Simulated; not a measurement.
## Magnetic state of GdAg2 from several starts

Wanted: the moments of GdAg2 and the energy of each order that was tried.

Main program and level: unnamed code; PBEsol with U = 6 eV on Gd f; plane-wave spin-polarised DFT, collinear, default PAW files, self-consistent single point.

## 1. Starting point

Symmetry: I4/mmm, No. 139, tetragonal system. Conventional cell: a = 3.743 Å, b = 3.743 Å, c = 9.352 Å, α = 90.00°, β = 90.00°, γ = 90.00°. Nearest to Gd lie 10 Ag at 3.06 to 3.10 Å. Nearest to Ag lie 5 Ag at 3.01 to 3.24 Å and 5 Gd at 3.06 to 3.10 Å. Farther neighbours are not listed.

## 2. Order 1, typed as ferro +

The density is converged from the given moments; the state reached depends on that start.

All moments start parallel, the simplest order.

Input file input.yaml:

```yaml
crystal:
  lattice:
    - [-1.8715, 1.8715, 4.676]
    - [1.8715, -1.8715, 4.676]
    - [1.8715, 1.8715, -4.676]
  atoms:
    - { symbol: Gd, position: [0.0, 0.0, 0.0], spin: 7.0 }
    - { symbol: Ag, position: [0.327, 0.327, 0.0] }
    - { symbol: Ag, position: [0.673, 0.673, 0.0] }
magnetization:
  spin_polarized: true
kpoints:
  mp_grid: { grid: [14, 14, 14] }
hamiltonian:
  xc: pbesol
  hubbard:
    sites: [{ species: Gd, l: f, u_eff: 6.0 }]
    projectors: ortho-atomic
scf:
  occupations: { method: fermi_dirac, width: 0.1 }
  lower_state_search: "off"
checkpoint:
  write: ground.run
  compress: false
  write_wavefunctions: false
  write_every: 100000
output:
  write_density: true
  write_potential: true
  elf: true
  volumetric_format: npy
```

Started as:

```
$ dft run input.yaml --threads 4 --pin off --max-ram 8192MiB --backend cpu --events-out ev --progress --plain --runs-dir out
```

Numbers of over 12 decimals in the logs are rounded to 6 here.

What it wrote:

```text
Engine: dft, aarch64-unknown-linux-gnu
Pseudopotentials: kind: paw
Pseudopotential: Gd, paw, valence charge 18, recommended cutoff 420 eV (normal), Gd.paw
Pseudopotential: Ag, paw, valence charge 19, recommended cutoff 420 eV (normal), Ag.paw
Functional definition: PBEsol
  exchange = pbesol_x
  correlation = pbesol_c
Crystal: 3 atoms, lattice volume = 65.511 Å³
Basis set: ecut = 420 eV, 1275 PW (Γ)
Bands: 38, of which v1, the nominal top of the filled ones, is band 28 counted from 1 (27 counted from 0)
Symmetry: 16 space group operations
Space group: I4/mmm (ITA 139), of the structure as read, at distance tolerance 4.0e-5 Å
Magnetic group: BNS 139.531 (UNI 1191), of the structure as read, at distance tolerance 4.0e-5 Å
k-points: 244 of 2744
Non-local potential: Gd, projectors of the file, l = 0: 3, l = 1: 2, l = 2: 2, l = 3: 3
Non-local potential: Ag, projectors of the file, l = 0: 3, l = 1: 2, l = 2: 2, l = 3: 1
PAW form: soft (Blöchl's): semilocal exchange-correlation on the pseudo side does not see the compensation charge
PAW frozen core: Gd, regenerated for the run's functional, and the local potential with it (the file was generated under x = pbe(κ = 0.804, μ = 0.219515), c = pbe(β = 0.066725))
PAW frozen core: Ag, regenerated for the run's functional, and the local potential with it (the file was generated under x = pbe(κ = 0.804, μ = 0.219515), c = pbe(β = 0.066725))
PAW one-centre angular grid: Gd, 590 points (default); XC on 64 Gauss nodes
PAW one-centre angular grid: Ag, 590 points (default); XC on 64 Gauss nodes
Initial density: superposition of atomic densities (chi_scale 0.1, normalization cell, long waves kept (reshape's long-wave potential 0.00 eV rms))
Starting moments: Σ|m| = 7 μB on 1 of 3 sites
Initial wavefunctions: pseudopotential atomic-orbital guess
Functional: x = pbesol(κ = 0.804, μ = 0.123457), c = pbesol(β = 0.046)
SCF iter   1: F=—  HF=-24274.559656 eV  |F-HF|=—  |Δ(HF+E_count)|=         —  Δρ=2.20e-1 (↑1.95e-1 ↓2.20e-1)  dr2=2.47e1  dr2_m=2.18e1  M=7.751 μB ∫|m|=8.126 μB  β_m=1.00  ethr=3.10e-3  ⟨swp⟩=5.4  Hψ=60022  notcnv=0
preconditioner: auto → Kerker (q_TF=auto, 2.658 Å⁻¹)  [metal: Δε(μ)=0.005 eV  Ē_g=9.469 eV  σ=0.100 eV  W_gap=0.01  n_scr=22 (ndim 8)  ℏωp=28.3 eV  f_vac=0.000  D(μ)=1.80/eV (n_scr^D=10)]
spin=Collinear: Kerker preconditioning applied to the charge; magnetization (m = ρ↑ − ρ↓) channel mixes plain (no charge-response kernel on spin).
SCF iter   2: F=—  HF=-24266.961040 eV  |F-HF|=—  |Δ(HF+E_count)|=    7.60e0  Δρ=4.09e-2 (↑2.62e-2 ↓4.09e-2)  dr2=3.86e0  dr2_m=1.19e-1  M=7.498 μB ∫|m|=7.662 μB  β_m=0.30  ethr=3.10e-3  ⟨swp⟩=2.8  Hψ=40988  notcnv=0  defer=133
SCF iter   3: F=—  HF=-24270.165896 eV  |F-HF|=—  |Δ(HF+E_count)|=    3.20e0  Δρ=1.85e-2 (↑1.20e-2 ↓1.85e-2)  dr2=4.35e-1  dr2_m=6.27e-2  M=7.440 μB ∫|m|=7.546 μB  β_m=0.30  ethr=3.10e-3  ⟨swp⟩=2.1  Hψ=35653  notcnv=0  defer=87
SCF iter   4: F=—  HF=-24271.763154 eV  |F-HF|=—  |Δ(HF+E_count)|=    1.60e0  Δρ=1.17e-2 (↑1.17e-2 ↓1.00e-2)  dr2=8.54e-2  dr2_m=4.19e-2  M=7.382 μB ∫|m|=7.468 μB  β_m=0.30  ethr=7.76e-4  ⟨swp⟩=2.3  Hψ=35555  notcnv=0  defer=84
SCF iter   5: F=—  HF=-24272.489046 eV  |F-HF|=—  |Δ(HF+E_count)|=   7.26e-1  Δρ=7.92e-3 (↑7.92e-3 ↓5.28e-3)  dr2=1.64e-2  dr2_m=2.33e-2  M=7.352 μB ∫|m|=7.431 μB  β_m=0.30  ethr=1.52e-4  ⟨swp⟩=2.3  Hψ=37961  notcnv=0  defer=84
SCF iter   6: F=—  HF=-24272.830251 eV  |F-HF|=—  |Δ(HF+E_count)|=   3.41e-1  Δρ=4.84e-3 (↑4.30e-3 ↓4.84e-3)  dr2=1.23e-2  dr2_m=1.05e-2  M=7.340 μB ∫|m|=7.417 μB  β_m=0.30  ethr=2.94e-5  ⟨swp⟩=2.2  Hψ=32790  notcnv=0  defer=84
SCF iter   7: F=—  HF=-24272.998046 eV  |F-HF|=—  |Δ(HF+E_count)|=   1.68e-1  Δρ=3.19e-3 (↑2.74e-3 ↓3.19e-3)  dr2=3.54e-3  dr2_m=4.74e-3  M=7.327 μB ∫|m|=7.399 μB  β_m=0.30  ethr=2.20e-5  ⟨swp⟩=2.0  Hψ=29658  notcnv=0  defer=84
SCF iter   8: F=—  HF=-24273.082651 eV  |F-HF|=—  |Δ(HF+E_count)|=   8.46e-2  Δρ=2.31e-3 (↑2.31e-3 ↓1.83e-3)  dr2=2.04e-4  dr2_m=2.55e-3  M=7.315 μB ∫|m|=7.383 μB  β_m=0.30  ethr=6.32e-6  ⟨swp⟩=2.0  Hψ=30827  notcnv=0  defer=85
Mixer restart at iter 8: flushing history
spin-set hold released at iteration 8 (site moments contracting): the magnetisation degrees of freedom join the quasi-Newton model from the next iteration; the mixer history was flushed
SCF iter   9: F=—  HF=-24273.124257 eV  |F-HF|=—  |Δ(HF+E_count)|=   4.16e-2  Δρ=1.63e-3 (↑1.63e-3 ↓1.29e-3)  dr2=1.30e-4  dr2_m=1.25e-3  M=7.308 μB ∫|m|=7.372 μB  β_m=0.65  ethr=3.65e-7  ⟨swp⟩=2.0  Hψ=31086  notcnv=0  defer=84
SCF iter  10: F=—  HF=-24273.166065 eV  |F-HF|=—  |Δ(HF+E_count)|=   4.18e-2  Δρ=4.67e-4 (↑4.67e-4 ↓2.13e-4)  dr2=8.43e-5  dr2_m=6.67e-5  M=7.285 μB ∫|m|=7.341 μB  β_m=0.67  ethr=2.32e-7  ⟨swp⟩=3.3  Hψ=40500  notcnv=0  defer=85
SCF iter  11: F=—  HF=-24273.166074 eV  |F-HF|=—  |Δ(HF+E_count)|=   8.78e-6  Δρ=1.30e-4 (↑1.30e-4 ↓1.30e-4)  dr2=1.11e-5  dr2_m=8.47e-6  M=7.283 μB ∫|m|=7.338 μB  β_m=0.74  ethr=1.51e-7  ⟨swp⟩=2.0  Hψ=28370  notcnv=0  defer=85
SCF iter  12: F=—  HF=-24273.166087 eV  |F-HF|=—  |Δ(HF+E_count)|=   1.34e-5  Δρ=8.94e-5 (↑8.94e-5 ↓4.00e-5)  dr2=9.08e-6  dr2_m=1.87e-6  M=7.281 μB ∫|m|=7.335 μB  β_m=0.76  ethr=1.98e-8  ⟨swp⟩=2.0  Hψ=28344  notcnv=0  defer=85
SCF iter  13: F=—  HF=-24273.166088 eV  |F-HF|=—  |Δ(HF+E_count)|=   7.56e-7  Δρ=3.44e-5 (↑3.44e-5 ↓1.55e-5)  dr2=2.06e-6  dr2_m=2.43e-7  M=7.281 μB ∫|m|=7.334 μB  β_m=0.88  ethr=1.62e-8  ⟨swp⟩=2.2  Hψ=26850  notcnv=0  defer=85
SCF iter  14: F=—  HF=-24273.166088 eV  |F-HF|=—  |Δ(HF+E_count)|=   3.89e-8  Δρ=8.09e-6 (↑8.09e-6 ↓7.50e-6)  dr2=1.43e-7  dr2_m=9.40e-9  M=7.280 μB ∫|m|=7.333 μB  β_m=0.80  ethr=3.67e-9  ⟨swp⟩=2.2  Hψ=28094  notcnv=0  defer=85
SCF iter  15: F=-24273.166088 eV  HF=-24273.166088 eV  |F-HF|=6.81e-9  |Δ(HF+E_count)|=   5.82e-8  Δρ=2.59e-6 (↑1.49e-6 ↓2.59e-6)  dr2=1.20e-8  dr2_m=6.34e-10  M=7.280 μB ∫|m|=7.333 μB  ethr=1.79e-10  ⟨swp⟩=4.9  Hψ=56992  notcnv=0
SCF 1 converged in 15 iterations: F = -24273.166088 eV  dr2 = 1.20e-8
  greatest PAW one-centre occupation: 1.001 electrons in one spin orbital (limit 2), on the Ag atom at site 2 (counted from 0), in its partial waves of l = 0
SCF converged after 15 iterations
Magnetization: 7.2800 μB (31.6400 up, 24.3600 down)
Absolute magnetization: 7.3344 μB (∫|ρ↑−ρ↓|, with the PAW one-centre terms)
Spin contamination: 0.0164 ħ² per cell (⟨S²⟩ above its minimum at these occupations)
Per-site moments (μB) at R_I (Å): [(7.105608, 1.261468), (-0.00325131, 1.242935), (-0.00325131, 1.242935)]
Free energy (F): -24273.166088 eV
Harris-Foulkes:  -24273.166088 eV  (|F-HF|=6.81e-9)
Internal energy: -24273.121462 eV  (E = F + TS)
E sigma→0 (E₀):  -24273.143775 eV
Entropy (-TS):   -0.044626 eV (-14.875 meV/atom)
Fermi energy:    15.271244 eV
--- Per-component energies (eV) ---
  E_band       = -569.328062
  E_kinetic    = 1458.854259
  E_local      = -6804.039686  (includes V_loc(G=0)·N_el)
  E_nonlocal   = 449.859020
  E_hartree    = 2996.508450
  E_xc         = -600.296405
  E_vxc        = -722.737782  (∫ρ·V_xc dr)
  E_hubbard    = 0.074277  (on-site DFT+U / exact-exchange correction)
  E_vhub       = -20.888409  (the Hubbard potential's part of the band-sum identity)
  E_paw        = -14012.101909  (= ΣΔE_a)
  E_vpaw       = -923.386136  (= ΣTr[D̂ρ^β])
  E_aug_tail   = 0.000579  (compensation charges beyond the density's cutoff)
  E_ewald      = -7763.286695
  E_core_change = 1.306649  (= ΣΔE_core)
  E_smearing   = -0.044626  (= −TS)
  E_closure    = 0.000000  (closes the sum)
  Σ components = -24273.166088   (vs F -24273.166088, Δ=0.00e0)
--- Band table (eV; the first three rows and the last of 488) ---
  k-point 0 ↑: bands = [... 24 lower, 10.5473, 10.5473, 10.6313, 10.7731, 10.7731, 11.3733, 13.9239, 15.4832, ... 6 higher]
  k-point 1 ↑: bands = [... 24 lower, 10.5495, 10.5516, 10.5639, 10.7679, 10.8725, 11.3455, 14.0473, 15.5597, ... 6 higher]
  k-point 2 ↑: bands = [... 24 lower, 10.4684, 10.5574, 10.5782, 10.7458, 11.0033, 11.3236, 14.3723, 15.8005, ... 6 higher]
  k-point 243 ↓: bands = [... 24 lower, 16.3175, 17.9899, 17.9899, 17.9966, 18.0368, 18.0887, 18.0887, 18.1323, ... 6 higher]
Occupation matrices written to <dir>
```

Elapsed: 29 s, on 4 threads of Arm Neoverse V2, shared host; peak memory 1.2 GiB; 1.7 min of CPU time.

Reading the cycles: dr2 is the Hartree energy of the density residual (eV), the measure of convergence; HF is the Harris–Foulkes estimate of the energy, which meets the free energy F at convergence.

Site moment by atom:

| atom | site moment (μB) |
| --- | --- |
| Gd1 | 7.11 |
| Ag2 | 0.00 |
| Ag3 | 0.00 |

The run ends ferromagnetic, with moments up to 7.11 μB.

Spin density in the ac plane of the conventional cell at fractional y = 0.000, with atoms of Gd and Ag within 0.2 Å of it.

Values in e/Å³, 24 rows by 14 columns, each cell a mean:
```
10  6  2  0  0  0  0  0  0  0  0  1  3  8
 2  1  0  0  0  0  0  0  0  0  0  0  1  1
 0  0  0  0  0  0  0  0  0  0  0  0  0  0
 0  0  0  0  0  0  0  0  0  0  0  0  0  0
 0  0  0  0  0  0  0  0  0  0  0  0  0  0
 0  0  0  0  0  0  0  0  0  0  0  0  0  0
 0  0  0  0  0  0  0  0  0  0  0  0  0  0
 0  0  0  0  0  0  0  0  0  0  0  0  0  0
 0  0  0  0  0  0  0  0  0  0  0  0  0  0
 0  0  0  0  0  0  0  0  0  0  0  0  0  0
 0  0  0  0  0  0  0  0  0  0  0  0  0  0
 0  0  0  0  0  0  0  0  0  0  0  0  0  0
 0  0  0  0  0  0  0  0  0  0  0  0  0  0
 0  0  0  0  0  0  0  0  0  0  0  0  0  0
 0  0  0  0  0  0  0  0  0  0  0  0  0  0
 0  0  0  0  0  0  0  0  0  0  0  0  0  0
 0  0  0  0  0  0  0  0  0  0  0  0  0  0
 0  0  0  0  0  0  0  0  0  0  0  0  0  0
 0  0  0  0  0  0  0  0  0  0  0  0  0  0
 0  0  0  0  0  0  0  0  0  0  0  0  0  0
 0  0  0  0  0  0  0  0  0  0  0  0  0  0
 0  0  0  0  0  0  0  0  0  0  0  0  0  0
 4  3  1  0  0  0  0  0  0  0  0  0  1  4
13  8  2  0  0  0  0  0  0  0  0  1  4 11
```
Columns run along a (3.7 Å), rows up along c (9.4 Å), edges of the conventional cell, whose origin can differ from the input's. Atoms in or near the plane, at fractional coordinates: Gd at (0.00, 0.00), Ag at (0.00, 0.33), Ag at (0.00, 0.67).

Valence density in the ac plane of the conventional cell at fractional y = 0.000, with atoms of Gd and Ag within 0.2 Å of it. It is the smooth field of the valence electrons, not physical close to the nuclei.

Values in e/Å³, 24 rows by 14 columns, each cell a mean:
```
11  8  4  1  0  0  0  0  0  0  1  2  6  9
 4  3  1  1  0  0  0  0  0  0  0  1  2  3
 1  1  0  0  0  0  0  0  0  0  0  0  0  1
 0  0  0  0  0  0  0  0  0  0  0  0  0  0
 0  0  0  0  0  0  0  0  0  0  0  0  0  0
 2  1  1  0  0  0  0  0  0  0  0  0  1  2
10  7  3  1  0  0  0  0  0  0  0  2  5  9
19 13  6  1  0  0  0  0  0  0  1  3  9 16
14 10  4  1  0  0  0  0  0  0  1  2  6 12
 3  2  1  0  0  0  0  0  0  0  0  1  1  3
 0  0  0  0  0  0  0  0  0  0  0  0  0  0
 0  0  0  0  0  0  0  0  0  0  0  0  0  0
 0  0  0  0  0  0  0  0  0  0  0  0  0  0
 1  1  0  0  0  0  0  0  0  0  0  0  1  1
 7  5  2  1  0  0  0  0  0  0  0  1  3  6
18 12  6  1  0  0  0  0  0  0  1  3  8 15
17 12  5  1  0  0  0  0  0  0  1  2  8 14
 6  4  2  1  0  0  0  0  0  0  0  1  3  5
 1  1  0  0  0  0  0  0  0  0  0  0  0  1
 0  0  0  0  0  0  0  0  0  0  0  0  0  0
 0  0  0  0  0  0  0  0  0  0  0  0  0  0
 2  1  1  0  0  0  0  0  0  0  0  0  1  1
 7  5  2  1  0  0  0  0  0  0  0  1  3  6
12 10  5  1  0  0  0  0  0  0  1  3  7 11
```
Columns run along a (3.7 Å), rows up along c (9.4 Å), edges of the conventional cell, whose origin can differ from the input's. Atoms in or near the plane, at fractional coordinates: Gd at (0.00, 0.00), Ag at (0.00, 0.33), Ag at (0.00, 0.67).

ELF in the ac plane of the conventional cell at fractional y = 0.000, with atoms of Gd and Ag within 0.2 Å of it. It is the smooth field of the valence electrons, not physical close to the nuclei.

Ten even steps from '0' (0.08) to '9' (0.82), each cell a mean:
```
68972000004898
98730011001589
43200112100124
00011122211000
22111111111122
43211111111234
76521111111357
98631111112479
87532222222467
44322222222234
12223211123222
22333200123322
22233210123322
22223211222222
65422222222346
98632122212468
97531111112468
65421111111245
32211111111123
11111211211111
11001122110011
76410011100256
99851001002799
38972000004996
```
Columns run along a (3.7 Å), rows up along c (9.4 Å), edges of the conventional cell, whose origin can differ from the input's. Atoms in or near the plane, at fractional coordinates: Gd at (0.00, 0.00), Ag at (0.00, 0.33), Ag at (0.00, 0.67).

## 3. Start 2: antiferro q=(0,0,1/2) +−

Wavevectors q are in fractions of the reciprocal vectors of the first cell as typed.

Now an order with opposed moments, at the same cutoff and smearing.

The cell is doubled to 6 atoms to hold this order.

input.yaml, the sections that differ from step 2:

```yaml
crystal:
  lattice:
    - [-1.8715, 1.8715, 4.676]
    - [1.8715, -1.8715, 4.676]
    - [3.743, 3.743, -9.352]
  atoms:
    - { symbol: Gd, position: [0.0, 0.0, 0.0], spin: 7.0 }
    - { symbol: Gd, position: [0.0, 0.0, 0.5], spin: -7.0 }
    - { symbol: Ag, position: [0.327, 0.327, 0.0] }
    - { symbol: Ag, position: [0.327, 0.327, 0.5] }
    - { symbol: Ag, position: [0.673, 0.673, 0.0] }
    - { symbol: Ag, position: [0.673, 0.673, 0.5] }
kpoints:
  mp_grid: { grid: [14, 14, 7] }
# magnetization, hamiltonian, scf, checkpoint: as in step 2
# output: removed
```

What it wrote:

```text
basis.fft_grid_basis auto: the FFT boxes are laid along the combinations [[1, 1, 1], [0, 1, 0], [-1, 1, 0]] of the cell's own vectors, 5.293, 5.373 and 5.293 Å long. The dense box has 36×36×36 points. Along the cell's own vectors, as sized, it would have 36×36×72, 2.00 times as many. basis.fft_grid_basis: typed keeps the cell's own vectors: state it where this run's energies or levels are differenced outside the engine with another run's, or held beside a run that keeps those vectors.
[...]
Crystal: 6 atoms, lattice volume = 131.022 Å³
Basis set: ecut = 420 eV, 2559 PW (Γ), FFT grids on a1+a2+a3, a2, −a1+a2
Bands: 76, of which v1, the nominal top of the filled ones, is band 56 counted from 1 (55 counted from 0)
Symmetry: 8 space group operations
[...]
k-points: 228 of 1372
[...]
Starting moments: Σ|m| = 14 μB on 2 of 6 sites
Starting magnetic order: antiferromagnet; a translation exchanges its spin sublattices: spin-degenerate at every k-point
[...]
SCF iter   1: F=—  HF=-48549.361166 eV  |F-HF|=—  |Δ(HF+E_count)|=         —  Δρ=2.08e-1 (↑2.08e-1 ↓2.08e-1)  dr2=5.02e1  dr2_m=4.37e1  M=0.000 μB ∫|m|=15.963 μB  β_m=1.00  ethr=3.10e-3  ⟨swp⟩=5.4  Hψ=53841  notcnv=0  defer=261
[...]
SCF iter  14: F=-48546.342036 eV  HF=-48546.342036 eV  |F-HF|=4.07e-8  |Δ(HF+E_count)|=   2.67e-7  Δρ=2.64e-6 (↑2.64e-6 ↓2.64e-6)  dr2=6.14e-8  dr2_m=1.37e-9  M=0.000 μB ∫|m|=14.719 μB  ethr=8.93e-11  ⟨swp⟩=2.0  Hψ=54003  notcnv=0
SCF 1 converged in 14 iterations: F = -48546.342036 eV  dr2 = 6.14e-8
[...]
SCF converged after 14 iterations
Magnetization: 0.0000 μB (56.0000 up, 56.0000 down)
Absolute magnetization: 14.7224 μB (∫|ρ↑−ρ↓|, with the PAW one-centre terms)
[...]
Per-site moments (μB) at R_I (Å): [(7.123099, 1.261468), (-7.123099, 1.261468), (0.00328392, 1.242935), (-0.00328392, 1.242935), (0.00328392, 1.242935), (-0.00328392, 1.242935)]
Free energy (F): -48546.342036 eV
[...]
Internal energy: -48546.256049 eV  (E = F + TS)
E sigma→0 (E₀):  -48546.299042 eV
Entropy (-TS):   -0.085987 eV (-14.331 meV/atom)
Fermi energy:    15.269917 eV
[...]
Occupation matrices written to <dir>
```

The job ended after 48 s (4 threads; peak memory 3.1 GiB; 3.2 min of CPU time).

Site moment by atom:

| atom | site moment (μB) |
| --- | --- |
| Gd1 | 7.12 |
| Gd2 | -7.12 |
| Ag3 | 0.00 |
| Ag4 | 0.00 |
| Ag5 | 0.00 |
| Ag6 | 0.00 |

The run ends antiferromagnetic, with moments up to 7.12 μB, 1.64 meV an atom below the first run in free energy.

(Part 1 of 2 ends here.)

[Logs and program files are shortened in this print: banners, set-up blocks, solver, clock and traceback lines can be left out without a mark of their own.]

[Logs are printed without paths, hosts, clocks, repeated set-up lines and the standing remarks that a program may print on its own settings, such as how far it seeks lower states.]

[Hosts, paths, dates, database ids (printed as entryN), source tags and the programs' standing remarks are cut or masked in the printed files.]

[Where a cell is said to come from a database of computed structures, the database is the Materials Project.]
